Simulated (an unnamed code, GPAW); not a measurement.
# Energy-loss spectra of In2SeS (model structure) at finite momentum

What would EELS show for In2SeS (model structure) at finite q? The cell was made here by substitution or stacking, whether or not such a phase is known. The cell is first relaxed with the unnamed code.

Method: DFT, PBE, plane-wave PAW (GPAW data sets), scalar-relativistic, RPA, finite momentum transfer, in GPAW 26.7.0.

Most raw output is cut from this account.

**1. Set-up**

The cell holds 4 atoms: 2 In, 1 Se and 1 S. Cell: a = 4.013 Å, b = 4.013 Å, c = 33.950 Å, α = 90.0°, β = 90.0°, γ = 120.0°. All Ga replaced by In in a single layer of Ga2SeS. Vacuum lies along c. The height across the vacuum is the one that the program set for its solve, not the one typed.

**2. Relaxation**

The structure was built or cut out here, so it is relaxed before any spectrum is computed.

This step: DFT, PBE, plane-wave PAW, default files, scalar-relativistic, relaxation (unnamed code).

Contents of input.yaml:

```yaml
crystal:
  lattice:
    - [4.0132906525, -2.9e-09, 0.0]
    - [-2.0066453237, 3.4756116593, 0.0]
    - [0.0, 0.0, 20.71316188]
  atoms:
    - { symbol: In, position: [0.6666666667, 0.3333333333, 0.56885741] }
    - { symbol: In, position: [0.6666666667, 0.3333333333, 0.44030186] }
    - { symbol: Se, position: [0.0, 0.0, 0.37749481] }
    - { symbol: S, position: [0.0, 0.0, 0.62250519] }
  periodic: [true, true, false]
kpoints:
  mp_grid: { grid: [7, 7, 1] }
scf:
  occupations: { method: fermi_dirac, width: 0.05 }
hamiltonian:
  xc: pbe
output:
  forces: true
  stress: true
  write_density: true
  write_potential: true
  elf: true
  volumetric_format: npy
relax:
  f_tol: 0.02
  max_steps: 50
  cell: {}
```

Run with:

```
> dft run input.yaml --threads 1 --pin off --max-ram 4096MiB --backend cpu --events-out ev --progress --plain --runs-dir out
```

Run time: 68 s. Hardware: 1 thread of Arm Neoverse V2, shared host; peak memory 0.57 GiB.

With the open boundary the program solves in a cell lengthened to 33.9 Å along the normal; volumes below are of that cell.

Step by step:

```
step  energy less that of the first step (eV)  largest force component (eV/Å)  volume (Å³)
   1                                   0.0000                          0.9101       473.55
   2                                  -0.0150                          0.5832       471.93
   3                                  -0.0721                          0.2028       471.94
   4                                  -0.0766                          0.1085       471.24
   5                                  -0.0770                          0.0721       471.20
   6                                  -0.0774                          0.0050       471.09
  7*                                  -0.0773                          0.0049       471.09
```

Relaxation steps marked * repeat the geometry before them on a plane-wave basis chosen anew for their cell, so energy and pressure can jump there.

Forces are held to the 6 operations that the run works with; a distortion that breaks them can't arise in this run.

```
cell as run  before  after  change
      a (Å)   4.013  4.003  -0.3 %
      b (Å)   4.013  4.003  -0.3 %
```

The atoms that moved most (Å, along periodic axes as changes of fractional coordinates times the final cell, across vacuum about the mean position):

```
atom     dx     dy      dz  length
 Se3  0.000  0.000  -0.100   0.100
  S4  0.000  0.000   0.100   0.100
 In1  0.000  0.000   0.082   0.082
 In2  0.000  0.000  -0.082   0.082
```

Final coordinates:

```cif
data_structure
_symmetry_space_group_name_H-M 'P 1'
_symmetry_Int_Tables_number 1
_cell_length_a 4.0028
_cell_length_b 4.0028
_cell_length_c 33.9499
_cell_angle_alpha 90.000
_cell_angle_beta 90.000
_cell_angle_gamma 120.000
_cell_volume 471.09
loop_
_atom_site_label
_atom_site_type_symbol
_atom_site_fract_x
_atom_site_fract_y
_atom_site_fract_z
_atom_site_occupancy
In1 In 0.66667 0.33333 0.34948 1
In2 In 0.66667 0.33333 0.26622 1
Se3 Se 0.00000 0.00000 0.22738 1
S4 S 0.00000 0.00000 0.38273 1
```

The relaxation ends with a largest force component of 0.0049 eV/Å.

**3. Ground state**

The self-consistent density comes first; it also tells whether there is a gap, which decides the occupations and the need for a Drude term.

This step: DFT, PBE, plane-wave PAW (GPAW data sets), scalar-relativistic, ground state (GPAW 26.7.0).

The cell differs from the one that the last finished run ended in (c 33.950 → 20.713 Å).

Contents of gs.py:

```python
from ase import Atoms
from ase.dft.bandgap import bandgap
from gpaw import GPAW, PW, FermiDirac

atoms = Atoms(['In', 'In', 'Se', 'S'],
              cell=[[4.002840550884, -0.000000002922, 0.000000000000],
                    [-2.001420272911, 3.466561605825, 0.000000000000],
                    [0.000000000000, 0.000000000000, 20.713161880000]],
              scaled_positions=[[0.666666666667, 0.333333333333, 0.572809712300],
                                [0.666666666667, 0.333333333333, 0.436355866900],
                                [1.000000000000, 0.000000000000, 0.372681418000],
                                [1.000000000000, 0.000000000000, 0.627318582000]],
              pbc=[True, True, False])
atoms.calc = GPAW(mode=PW(400), xc='PBE', kpts={'size': (7, 7, 1), 'gamma': True},
                  occupations=FermiDirac(0.05), maxiter=150, txt='gs.txt')
print('energy (eV)', atoms.get_potential_energy())
print('Fermi level (eV)', atoms.calc.get_fermi_level())
print('valence electrons', atoms.calc.get_number_of_electrons())
print('gap (eV)', bandgap(atoms.calc, output=None)[0])
print('direct gap (eV)', bandgap(atoms.calc, direct=True, output=None)[0])
atoms.calc.write('gs.gpw')
```

Run with:

```
> OMP_NUM_THREADS=1 python gs.py
```

This step gave:

| Item | Value |
| --- | --- |
| energy | -14.96 eV |
| Fermi energy | -1.430 eV |
| gap on the k-mesh | 1.498 eV |
| direct gap on the mesh | 1.579 eV |
| electrons | 38 |

There is a gap, 1.50 eV on this mesh (points off the mesh can give less).

**4. Bands for the response**

The response needs many more empty bands than the density does.

This step: DFT, PBE, plane-wave PAW (GPAW data sets), scalar-relativistic, bands at fixed density (GPAW 26.7.0).

Contents of nscf.py:

```python
from ase.dft.bandgap import bandgap
from gpaw import GPAW, FermiDirac

calc = GPAW('gs.gpw').fixed_density(kpts={'size': (18, 18, 1), 'gamma': True}, nbands=73, convergence={'bands': 67},
                                    occupations=FermiDirac(0.001), txt='nscf.txt')
print('gap (eV)', bandgap(calc, output=None)[0])
print('direct gap (eV)', bandgap(calc, direct=True, output=None)[0])
print('top band over the Fermi level (eV)', min(calc.get_eigenvalues(kpt=k)[66] for k in range(len(calc.get_ibz_k_points()))) - calc.get_fermi_level())
calc.write('full.gpw', mode='all')
```

Run with:

```
> OMP_NUM_THREADS=1 python nscf.py
```

Read-outs, printed or worked out from the files:

* gap on the k-mesh: 1.495 eV

**5. Loss at finite momentum**

The inverse dielectric function at finite momentum is what electrons and inelastic X-rays measure.

This step: DFT, PBE, plane-wave PAW (GPAW data sets), scalar-relativistic, RPA, finite momentum transfer (GPAW 26.7.0).

Contents of eels.py:

```python
import numpy as np
from gpaw.response.df import DielectricFunction

df = DielectricFunction('full.gpw', frequencies={'type': 'nonlinear', 'domega0': 0.03, 'omega2': 8},
                        ecut=30,
                        eta=0.05,
                        nbands=67,
                        truncation='2D',
                        txt='df.txt')
for i, q_c in enumerate([[0.0000000000, 0.1111111111, 0.0000000000], [0.0000000000, 0.2222222222, 0.0000000000], [0.0000000000, 0.5000000000, 0.0000000000]]):
    df.get_eels_spectrum(xc='RPA', q_c=np.array(q_c), filename=f'eels_{i}.csv')
```

Run with:

```
> OMP_NUM_THREADS=1 python eels.py
```

Read-outs, printed or worked out from the files:

```
centre of weight of the strongest loss peak in the window : 10.96 eV
```

The momentum lies along (0.00, 1.00, 0.00); shown as far as the bands summed reach, 18 eV; for a sheet the height is as the program scales it. The loss function −Im 1/ε(q,E) by energy loss; read off at these points:

```
energy loss (eV)  q = 0.20 Å⁻¹  q = 0.40 Å⁻¹  q = 0.91 Å⁻¹
             0.0             0             0             0
             1.0       0.00101        5.6e-4        3.3e-4
             2.0       0.00620       0.00205       0.00123
             3.0        0.0592        0.0319        0.0225
             4.0         0.104        0.0501        0.0215
             5.0         0.260         0.107        0.0776
             6.0         0.327         0.196        0.0746
             7.0         0.375         0.215        0.0849
             8.0         0.670         0.291         0.134
             9.0         0.891         0.369         0.155
            10.0         0.812         0.431         0.194
            11.0          1.10         0.557         0.232
            11.6          1.31         0.655         0.232
            12.0          1.14         0.782         0.235
            12.4         0.939         0.795         0.256
            13.0         0.673         0.782         0.272
            14.0         0.480         0.679         0.296
            15.0         0.377         0.485         0.275
            16.0         0.341         0.395         0.305
            17.0         0.302         0.394         0.409
            17.6         0.270         0.315         0.444
```

The loss function −Im 1/ε(q,E) (q = 0.20 Å⁻¹) has its highest peak at 11.6 eV.

**6. Results**

| Quantity | Value |
| --- | --- |
| centre of weight of the strongest loss peak in the window (loss at finite momentum, q = 0.20 per Å) | 11.0 eV |

**Reading.** At q = 0.20 Å⁻¹ the loss function has distinct maxima near 5.8 eV, 7.9 eV, 9.0 eV and 11.6 eV. Heights and fine structure depend on the k-mesh and the broadening typed. The window ends at 18 eV, and stronger loss can lie above it. Excitons are missing, and the PBE gap shifts the onset of loss.

[Machine, clock and banner lines and Python warnings are left out of the logs.]

[Logs are printed without paths, hosts, clocks, repeated set-up lines and the standing remarks that a program may print on its own settings, such as how far it seeks lower states.]

[Hosts, paths, dates, database ids (printed as entryN), source tags and the programs' standing remarks are cut or masked in the printed files.]
